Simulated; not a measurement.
# B2O3 (Cmc2_1): V_O (site 1), q = +1, part 3 of 4

How does the lattice of B2O3 (Cmc2_1) respond to V_O (site 1) at charge +1, and which states lie at the filling edge? The model is a cell of 40 host atoms with 1 O taken out.

Plane-wave PAW DFT, PBEsol and PBE0 form with 0.329 exact exchange; relaxation and single points of a defect supercell at fixed charge in a uniform background.

So far. Step 2 (The atoms on their starting sites, PBEsol): The largest moments in the atoms' spheres: B10 0.08, B8 0.08, O25 0.04, O37 0.04, O28 0.03, O34 0.03 μB.

## (4) Single point on the relaxed structure

Level of this step: plane-wave PAW DFT, PBEsol; single point of a supercell at fixed charge in a uniform background.

The energy is taken again at one point at (¼, ¼, ¼), on the same structure. This run also reports how far each state near the gap is spread, and the spin density at the nuclei.

The sampling is now one point at (¼, ¼, ¼).

File qp1_M1.quarter/input.yaml:

```yaml
crystal:
  checkpoint: "../qp1_M1.relax.run"
  host: checkpoint
total_charge: 1
basis:
  ecutwfc: 420
  xc_grid: 2
hamiltonian:
  xc: pbesol
kpoints:
  mp_grid: { grid: [1, 1, 1], shift: [0.25, 0.25, 0.25] }
magnetization:
  spin_polarized: true
  initial_magnetization: 1
  spin_locking: { lock_magnetization: hard }
scf:
  occupations: { method: fixed }
  max_iter: 100
output:
  forces: true
  charged_corrections:
    epsilon: [3.12, 2.97, 3.02]
    static_epsilon: [6.32, 6.24, 6.26]
    defect_position: [0.622402, 0.377588, 0.622412]
  eigenvalues: true
  eigenstates: { localisation: true }
  populations: true
  efg: {}
  write_density: true
  write_potential: true
  volumetric_format: npy
checkpoint:
  read: "../qp1_M1.relax.run"
  write: "../qp1_M1.quarter.run"
  compress: false
  write_wavefunctions: false
  write_every: 100000
```

Command:

```sh
dft run input.yaml --threads 4 --pin off --max-ram 9420MiB --backend cpu --events-out ev --progress --plain --runs-dir out
```

Numbers of over 12 decimals in the logs are rounded to 6 here.

Output:

```text
[...]
crystal.checkpoint: the structure is that of <dir>, a `relax` run, at its step 6: its result, under pbesol at a charge of 1 e; 39 atoms read, 0 with a starting moment; crystal.structure_sha256 for this input is
[...]
Crystal: 39 atoms, lattice volume = 299.248 Å³
Basis set: ecut = 420 eV, 5865 PW (Γ), exchange–correlation on 90×120×128 points (8 copies of the dense FFT grid, shifted against one another)
Bands: 132, of which v1, the nominal top of the filled ones, is band 93 counted from 1 (92 counted from 0)
Symmetry: 1 space group operations
[...]
k-points: 1
[...]
Starting moments: Σ|m| = 1 μB on 39 of 39 sites; this step starts from the density that it was given
[...]
iter 1 solved again at ethr=1.69e-6 eV; its pass at ethr=3.10e-3 eV (dr2=3.12e-3 eV) is discarded
[...]
atom  37  O  V_zz =   -11.853614   η = 0.1448   by run symmetry: allowed
[...]
--- Band table (eV) ---
[...]
--- Löwdin populations: 39 sites ---
  site symbol       q [e]    m [muB]
     0      B      2.3885     0.0032
     1      B      2.3855     0.0004
     2      B      2.3882     0.0012
  [... 4 atoms left out ...]
     7      B      2.4929     0.3837
  [... 1 atom left out ...]
     9      B      2.4868     0.3753
  [... 4 atoms left out ...]
    14      B      2.3882     0.0009
  [... 9 atoms left out ...]
    24      O      6.2675     0.0280
  [... 2 atoms left out ...]
    27      O      6.2747     0.0228
  [... 1 atom left out ...]
    29      O      6.2719     0.0255
  [... 3 atoms left out ...]
    33      O      6.2746     0.0253
    34      O      6.2721     0.0287
  [... 1 atom left out ...]
    36      O      6.2674     0.0243
  [... 2 atoms left out ...]
  spilling = 0.007317 (of n_electrons = 185.000000)
[key lines of the parts left out:]
SCF converged after 7 iterations
Magnetization: 1.0000 μB (93.0000 up, 92.0000 down)
Free energy (F): -15382.957823 eV
Fermi energy:    8.082454 (↑ 8.082454, ↓ 5.374171) eV
```

Wall time 9.3 s (4 threads of Arm Neoverse V1, shared host); peak memory 0.75 GiB; 35 s of CPU time.

Under PBEsol at one point at (¼, ¼, ¼) the largest force component on this structure is 0.11 eV/Å, so it isn't at rest in these settings.

From eigenstates.tsv, first k-point; energies on the run's zero. The participation number counts the atoms that a state is spread over, of 39; bands count from 0.

| spin | band | energy (eV) | occupation | participation | largest share on | share |
| --- | --- | --- | --- | --- | --- | --- |
| down | 86 | 5.017 | 1.00 | 11.4 | O20 | 0.17 |
| down | 87 | 5.088 | 1.00 | 8.8 | O18 | 0.25 |
| down | 88 | 5.133 | 1.00 | 14.3 | O23 | 0.14 |
| down | 89 | 5.177 | 1.00 | 12.6 | O21 | 0.17 |
| down | 90 | 5.266 | 1.00 | 10.0 | O22 | 0.19 |
| down | 91 | 5.374 | 1.00 | 11.9 | O21 | 0.19 |
| down | 92 | 9.607 | 0.00 | 5.0 | B8 | 0.30 |
| down | 93 | 12.629 | 0.00 | 4.9 | B10 | 0.31 |
| down | 94 | 14.217 | 0.00 | 33.3 | O30 | 0.05 |
| down | 95 | 14.329 | 0.00 | 28.5 | B2 | 0.07 |
| down | 96 | 14.476 | 0.00 | 31.8 | B9 | 0.06 |
| up | 87 | 5.079 | 1.00 | 8.9 | O18 | 0.25 |
| up | 88 | 5.122 | 1.00 | 14.0 | O23 | 0.15 |
| up | 89 | 5.169 | 1.00 | 12.5 | O21 | 0.17 |
| up | 90 | 5.259 | 1.00 | 10.0 | O22 | 0.19 |
| up | 91 | 5.369 | 1.00 | 11.8 | O21 | 0.19 |
| up | 92 | 8.082 | 1.00 | 5.4 | B8 | 0.29 |
| up | 93 | 11.435 | 0.00 | 4.4 | B10 | 0.33 |
| up | 94 | 14.093 | 0.00 | 30.0 | B8 | 0.07 |
| up | 95 | 14.277 | 0.00 | 28.7 | O37 | 0.06 |
| up | 96 | 14.387 | 0.00 | 27.9 | B14 | 0.07 |
| up | 97 | 14.616 | 0.00 | 30.5 | B13 | 0.07 |

Under PBEsol at one point at (¼, ¼, ¼), the highest filled state is spin up, spread over 5 of 39 atoms, and the lowest empty one, 1.52 eV above it, is spin down, spread over 5 of 39 atoms.

Löwdin populations of the atoms near the centre, and their excess over far atoms of the same element, which can also hold differences between inequivalent host sites (the log counts sites from 0):

```
atom  distance from the centre (Å)  electrons  excess
 B10                          1.55      2.487   0.097
  B8                          1.56      2.493   0.104
 O35                          2.28      6.272  -0.055
 O30                          2.29      6.272  -0.055
 O28                          2.40      6.275  -0.052
 O34                          2.40      6.275  -0.052
 O37                          2.42      6.267  -0.060
 O25                          2.43      6.268  -0.059
```

The largest moments in the atoms' spheres: B8 0.07, B10 0.07, O35 0.02, O25 0.02, O34 0.02, O30 0.02 μB.

Isotropic hyperfine couplings from the contact spin densities (Fermi contact term with core polarisation, no dipolar part), the largest:

| atom | isotope | distance from the centre (Å) | contact spin density (e/Å³) | A (MHz) |
| --- | --- | --- | --- | --- |
| B8 | 11B | 1.56 | 0.729 | 155.0 |
| B10 | 11B | 1.55 | 0.685 | 145.5 |
| O28 | 17O | 2.40 | 0.556 | -49.9 |
| O34 | 17O | 2.40 | 0.507 | -45.6 |
| O37 | 17O | 2.42 | 0.327 | -29.4 |
| O30 | 17O | 2.29 | 0.315 | -28.3 |
| O25 | 17O | 2.43 | 0.309 | -27.7 |
| O35 | 17O | 2.28 | 0.276 | -24.8 |
| B6 | 11B | 3.81 | 0.0490 | 10.4 |
| O17 | 17O | 4.40 | 0.114 | -10.2 |

Spin density in the bc plane at fractional x = 0.622, through the centre, with atoms of B and O within 0.45 Å of it.

Ten even steps from '_' (0.00 e/Å³) to '@' (0.27 e/Å³), each cell a mean:
```
__________________________________________________
__________________________________________________
__________________________________________________
__________________________________________________
______________________::..________________________
____________......____..--________________________
__________............__....______________________
__________::::::::::::..__________________________
__________..======------..________________________
____________==##**==----::..______________________
____________..++@@##==--::::..____________________
____________....++%%++--::....____________________
______________....::==--::....____________________
______________________......______________________
__________________________________________________
__________________________________________________
__________________________..______________________
__________________________________________________
__________________________________________________
__________________________________________________
__________________________________________________
__________________________________________________
__________________________________________________
__________________________________________________
```
Columns run along b (8.9 Å), rows up along c (9.1 Å). Atoms in or near the plane, at fractional coordinates: B at (0.88, 0.28), B at (0.87, 0.79), B at (0.30, 0.03), B at (0.30, 0.52), O at (0.87, 0.13), O at (0.87, 0.63), O at (0.38, 0.12), O at (0.50, 0.29), O at (0.50, 0.78).

Electrostatic potential energy in the bc plane at fractional x = 0.622, through the centre, with atoms of B and O within 0.45 Å of it. With pseudopotentials it is smooth inside the atoms' cores, unlike the true potential.

Ten even steps from '_' (-44 eV) to '@' (13 eV), each cell a mean:
```
@@@@@@@@@@@@%%++....++%%@@@@@@@@@@@@%%%%%%@@@@@@@@
@@@@@@@@@@@@@@%%##++**%%@@@@@@@@@@@@%%%%##%%@@@@@@
@@@@@@@@@@@@@@@@%%##++**%%@@@@@@@@@@%%######%%@@@@
@@@@@@@@@@@@@@@@@@%%--::==%%@@@@@@@@%%**--==##%%@@
@@@@@@@@@@@@@@@@@@@@++..__--%%@@@@@@@@##--..--##%%
@@@@@@@@@@@@@@@@@@@@%%==____==%%%%%%%%##**::__--##
%%%%@@@@@@@@@@@@@@@@@@%%==..::**######==--==----**
%%%%%%%%%%%%@@@@@@@@@@%%%%**==****++**==....--++**
%%%%%%%%##**##%%@@@@@@@@%%%%%%%%##++==**::____==##
@@@@@@%%##--::++%%@@@@@@@@@@@@%%%%##**++**::__::**
@@@@@@@@%%==____--%%@@@@@@@@@@@@@@%%%%######++--++
@@@@@@@@@@##::____--%%@@@@@@@@@@@@@@%%%%%%%%@@%%%%
@@@@@@@@@@@@##::__..**%%@@@@@@@@@@@@%%%%%%%%@@@@@@
@@@@@@@@@@@@@@##++--++%%@@@@@@@@@@@@%%%%##%%@@@@@@
@@@@@@@@@@@@@@@@%%##==**%%@@@@@@@@@@%%######%%@@@@
@@@@@@@@@@@@@@@@@@%%==::--##@@@@@@@@%%##==++##%%@@
@@@@@@@@@@@@@@@@@@@@**::__::##%%@@@@@@##==..--##%%
%%@@@@@@@@@@@@@@@@@@%%++..__--##%%%%%%%%**::__--##
%%%%@@@@@@@@%%****%%%%%%**--::++####%%++--==--::++
##%%%%%%%%%%%%==::--**%%%%##******++**++....--++**
%%%%%%%%##==++++..__::**%%%%%%%%##++==**--____--##
@@@@@@%%##--__::--____--##%%%%@@%%##**++**--__..++
%%@@@@@@%%++____..--::::++%%@@@@@@%%%%######==--==
@@@@@@@@@@%%==____::**++**@@@@@@@@@@%%%%%%%%@@%%##
```
Columns run along b (8.9 Å; values clipped at the 3rd and 97th percentile), rows up along c (9.1 Å). Atoms in or near the plane, at fractional coordinates: B at (0.88, 0.28), B at (0.87, 0.79), B at (0.30, 0.03), B at (0.30, 0.52), O at (0.87, 0.13), O at (0.87, 0.63), O at (0.38, 0.12), O at (0.50, 0.29), O at (0.50, 0.78).

Valence density in the bc plane at fractional x = 0.622, through the centre, with atoms of B and O within 0.45 Å of it. It is the smooth field of the valence electrons, not physical close to the nuclei.

Ten even steps from '0' (0.0 e/Å³) to '9' (6.9 e/Å³), each cell a mean:
```
0000000000000000000000000
0000000001100000000011000
0000000001210000000011000
0000000001352000000011100
0000000000277300000001100
0000000000048730000111000
0000000000013641001243100
0000000000000122101277410
0000000000000000000159830
0000000000000000000015862
0000000000000000000001342
0000000000000000000000011
0000000001000000000000000
0000000001100000000010000
0000000001220000000011000
0000000000353100000011100
0000000000167410000001100
0000000000026741000111000
0000001221002442001232100
0000001365100121101267410
0000000269620000000149841
0000000137951000000015872
0000000013552000000001353
1000000001122000000000011
```
Columns run along b (8.9 Å), rows up along c (9.1 Å). Atoms in or near the plane, at fractional coordinates: B at (0.88, 0.28), B at (0.87, 0.79), B at (0.30, 0.03), B at (0.30, 0.52), O at (0.87, 0.13), O at (0.87, 0.63), O at (0.38, 0.12), O at (0.50, 0.29), O at (0.50, 0.78).

## (5) Single point

Defect states can disperse in a cell of this size, so the energy is taken again at a 2×2×2 shifted mesh, on the relaxed structure.

The sampling is now a 2×2×2 shifted mesh.

File qp1_M1.mesh/input.yaml:

```yaml
crystal:
  checkpoint: "../qp1_M1.relax.run"
  host: checkpoint
total_charge: 1
basis:
  ecutwfc: 420
  xc_grid: 2
hamiltonian:
  xc: pbesol
kpoints:
  mp_grid: { grid: [2, 2, 2], shift: [0.5, 0.5, 0.5] }
magnetization:
  spin_polarized: true
  initial_magnetization: 1
  spin_locking: { lock_magnetization: hard }
scf:
  occupations: { method: fixed }
  max_iter: 100
output:
  forces: true
  charged_corrections:
    epsilon: [3.12, 2.97, 3.02]
    static_epsilon: [6.32, 6.24, 6.26]
    defect_position: [0.622402, 0.377588, 0.622412]
  eigenvalues: true
checkpoint:
  read: "../qp1_M1.relax.run"
  write: "../qp1_M1.mesh.run"
  compress: false
  write_wavefunctions: false
  write_every: 100000
```

Output:

```text
[...]
Crystal: 39 atoms, lattice volume = 299.248 Å³
Basis set: ecut = 420 eV, 5865 PW (Γ), exchange–correlation on 90×120×128 points (8 copies of the dense FFT grid, shifted against one another)
Bands: 132, of which v1, the nominal top of the filled ones, is band 93 counted from 1 (92 counted from 0)
Symmetry: 1 space group operations
[...]
k-points: 4 of 8 (time reversal used)
[...]
SCF iter   7: F=-15383.073935 eV  HF=-15383.073935 eV  |F-HF|=5.17e-9  |Δ(HF+E_count)|=   1.96e-7  Δρ=1.47e-6 (↑1.47e-6 ↓1.43e-6)  dr2=2.12e-8  dr2_m=3.52e-10  M=1.000 μB ∫|m|=1.021 μB  ethr=5.41e-11  ⟨swp⟩=15.0  Hψ=5980  notcnv=0
SCF 1 converged in 7 iterations: F = -15383.073935 eV  dr2 = 2.12e-8
[...]
SCF converged after 7 iterations
[...]
Magnetization: 1.0000 μB (93.0000 up, 92.0000 down)
[...]
atom   1  B      0.01049854    -0.02992671     0.04034588
  atom   2  B     -0.00778009    -0.05006949    -0.00747961
  atom   3  B     -0.00051406    -0.00933549     0.03225575
  [... 4 atoms left out ...]
  atom   8  B      0.05505712     0.00759626     0.05489313
  [... 1 atom left out ...]
  atom  10  B     -0.05946360     0.00668164     0.05527369
  [... 4 atoms left out ...]
  atom  15  B      0.00002401    -0.00928590     0.03045828
  [... 9 atoms left out ...]
  atom  25  O      0.01714466     0.01257343     0.04637877
  [... 2 atoms left out ...]
  atom  28  O      0.01605126     0.03348035    -0.09663624
  [... 1 atom left out ...]
  atom  30  O     -0.02851122    -0.06396055    -0.08181993
  [... 3 atoms left out ...]
  atom  34  O     -0.01495962     0.03068490    -0.09519142
  atom  35  O      0.03082231    -0.06666252    -0.08315122
  [... 1 atom left out ...]
  atom  37  O     -0.01625732     0.01299721     0.04987113
  [... 2 atoms left out ...]
  max |Σ_I F_I| component: 3.05e-5 eV/Å
[...]
--- Band table (eV; the first three rows and the last of 8) ---
[...]
[... further k-points left out ...]
[key lines of the parts left out:]
Free energy (F): -15383.073935 eV
Fermi energy:    8.204429 (↑ 8.204429, ↓ 5.472711) eV
```

Elapsed: 16 s, on 4 threads; peak memory 1.1 GiB.

Under PBEsol at a 2×2×2 shifted mesh the largest force component on this structure is 0.10 eV/Å. Filled and empty levels lie 1.40 eV apart.

The largest moments in the atoms' spheres: B8 0.07, B10 0.07, O30 0.03, O35 0.03, O25 0.02, O37 0.02 μB.

## (6) Single point

The energy is taken again at a 2×2×2 Γ-centred mesh, on the same structure.

The sampling is now a 2×2×2 Γ-centred mesh.

qp1_M1.mesh0/input.yaml, as its differences from qp1_M1.mesh/input.yaml of step 5:

```diff
@@ -10,3 +10,3 @@
 kpoints:
-  mp_grid: { grid: [2, 2, 2], shift: [0.5, 0.5, 0.5] }
+  mp_grid: { grid: [2, 2, 2] }
 magnetization:
@@ -27,3 +27,3 @@
   read: "../qp1_M1.relax.run"
-  write: "../qp1_M1.mesh.run"
+  write: "../qp1_M1.mesh0.run"
   compress: false
```

Output:

```text
[...]
Crystal: 39 atoms, lattice volume = 299.248 Å³
Basis set: ecut = 420 eV, 5865 PW (Γ), exchange–correlation on 90×120×128 points (8 copies of the dense FFT grid, shifted against one another)
Bands: 132, of which v1, the nominal top of the filled ones, is band 93 counted from 1 (92 counted from 0)
Symmetry: 1 space group operations
[...]
k-points: 8
[...]
SCF iter   7: F=-15383.070129 eV  HF=-15383.070129 eV  |F-HF|=3.95e-9  |Δ(HF+E_count)|=   1.98e-7  Δρ=1.49e-6 (↑1.49e-6 ↓1.47e-6)  dr2=2.24e-8  dr2_m=3.67e-10  M=1.000 μB ∫|m|=1.021 μB  ethr=5.41e-11  ⟨swp⟩=16.3  Hψ=12157  notcnv=0
SCF 1 converged in 7 iterations: F = -15383.070129 eV  dr2 = 2.24e-8
[...]
SCF converged after 7 iterations
[...]
Magnetization: 1.0000 μB (93.0000 up, 92.0000 down)
[...]
atom   1  B      0.00975854    -0.03088434     0.04022859
  atom   2  B     -0.00763805    -0.05149695    -0.00803969
  atom   3  B     -0.00075107    -0.01065818     0.03162737
  [... 4 atoms left out ...]
  atom   8  B      0.05319189     0.00680737     0.05362554
  [... 1 atom left out ...]
  atom  10  B     -0.05830739     0.00572950     0.05415526
  [... 4 atoms left out ...]
  atom  15  B      0.00011797    -0.01073427     0.03013052
  [... 9 atoms left out ...]
  atom  25  O      0.01809742     0.01419683     0.04740460
  [... 2 atoms left out ...]
  atom  28  O      0.01490160     0.03322083    -0.09599425
  [... 1 atom left out ...]
  atom  30  O     -0.02829172    -0.06355223    -0.08114139
  [... 3 atoms left out ...]
  atom  34  O     -0.01349616     0.03110265    -0.09503663
  atom  35  O      0.03094285    -0.06571236    -0.08240367
  [... 1 atom left out ...]
  atom  37  O     -0.01718267     0.01467350     0.04980889
  [... 2 atoms left out ...]
  max |Σ_I F_I| component: 3.41e-5 eV/Å
[...]
--- Band table (eV; the first three rows and the last of 16) ---
[...]
[... further k-points left out ...]
[key lines of the parts left out:]
Free energy (F): -15383.070129 eV
Fermi energy:    8.223446 (↑ 8.223446, ↓ 5.447913) eV
```

Elapsed: 14 s, on 4 threads; peak memory 1.4 GiB.

Under PBEsol at a 2×2×2 Γ-centred mesh the largest force component on this structure is 0.10 eV/Å. Filled and empty levels lie 1.32 eV apart.

The largest moments in the atoms' spheres: B8 0.07, B10 0.07, O30 0.03, O35 0.03, O25 0.02, O37 0.02 μB.

## (7) Single point

The energy is taken again at a 3×3×3 Γ-centred mesh, on the same structure.

The sampling is now a 3×3×3 Γ-centred mesh.

qp1_M1.mesh3/input.yaml, as its differences from qp1_M1.mesh0/input.yaml of step 6:

```diff
@@ -10,3 +10,3 @@
 kpoints:
-  mp_grid: { grid: [2, 2, 2] }
+  mp_grid: { grid: [3, 3, 3] }
 magnetization:
@@ -27,3 +27,3 @@
   read: "../qp1_M1.relax.run"
-  write: "../qp1_M1.mesh0.run"
+  write: "../qp1_M1.mesh3.run"
   compress: false
```

Output:

```text
[...]
Crystal: 39 atoms, lattice volume = 299.248 Å³
Basis set: ecut = 420 eV, 5865 PW (Γ), exchange–correlation on 90×120×128 points (8 copies of the dense FFT grid, shifted against one another)
Bands: 132, of which v1, the nominal top of the filled ones, is band 93 counted from 1 (92 counted from 0)
Symmetry: 1 space group operations
[...]
k-points: 14 of 27 (time reversal used)
[...]
SCF iter   7: F=-15383.072669 eV  HF=-15383.072669 eV  |F-HF|=3.65e-9  |Δ(HF+E_count)|=   1.91e-7  Δρ=1.52e-6 (↑1.45e-6 ↓1.52e-6)  dr2=2.25e-8  dr2_m=3.70e-10  M=1.000 μB ∫|m|=1.021 μB  ethr=5.41e-11  ⟨swp⟩=17.0  Hψ=21440  notcnv=0
SCF 1 converged in 7 iterations: F = -15383.072669 eV  dr2 = 2.25e-8
[...]
SCF converged after 7 iterations
[...]
Magnetization: 1.0000 μB (93.0000 up, 92.0000 down)
[...]
atom   1  B      0.01014207    -0.03057205     0.04049688
  atom   2  B     -0.00801556    -0.05100620    -0.00748361
  atom   3  B     -0.00095343    -0.01013750     0.03205613
  [... 4 atoms left out ...]
  atom   8  B      0.05407614     0.00619264     0.05479114
  [... 1 atom left out ...]
  atom  10  B     -0.05919364     0.00511764     0.05532175
  [... 4 atoms left out ...]
  atom  15  B      0.00032020    -0.01021450     0.03055793
  [... 9 atoms left out ...]
  atom  25  O      0.01708579     0.01357741     0.04644858
  [... 2 atoms left out ...]
  atom  28  O      0.01575084     0.03376964    -0.09631543
  [... 1 atom left out ...]
  atom  30  O     -0.02785966    -0.06355426    -0.08119170
  [... 3 atoms left out ...]
  atom  34  O     -0.01434432     0.03164867    -0.09535674
  atom  35  O      0.03051189    -0.06571861    -0.08245396
  [... 1 atom left out ...]
  atom  37  O     -0.01617029     0.01405463     0.04885515
  [... 2 atoms left out ...]
  max |Σ_I F_I| component: 3.92e-5 eV/Å
[...]
--- Band table (eV; the first three rows and the last of 28) ---
[...]
[... further k-points left out ...]
[key lines of the parts left out:]
Free energy (F): -15383.072669 eV
Fermi energy:    8.219321 (↑ 8.219321, ↓ 5.453889) eV
```

The job ended after 51 s (4 threads; peak memory 1.5 GiB).

Under PBEsol at a 3×3×3 Γ-centred mesh the largest force component on this structure is 0.10 eV/Å. Filled and empty levels lie 1.33 eV apart.

The largest moments in the atoms' spheres: B8 0.07, B10 0.07, O30 0.03, O35 0.03, O25 0.02, O37 0.02 μB.

Against step 6 (now k-mesh 3×3×3), the free energy moves by -0.1 meV an atom.

(Part 3 of 4 ends here.)

[Logs are printed without paths, hosts, clocks, repeated set-up lines and the standing remarks that a program may print on its own settings, such as how far it seeks lower states.]

[Hosts, paths, dates, database ids (printed as entryN), source tags and the programs' standing remarks are cut or masked in the printed files.]

[A defect's name tells the site on which it was built; relaxed atoms can leave that site.]

[For some hosts the program warned that the k-mesh of the response run may be too coarse for force constants and the static dielectric constant; such warnings are not shown here.]
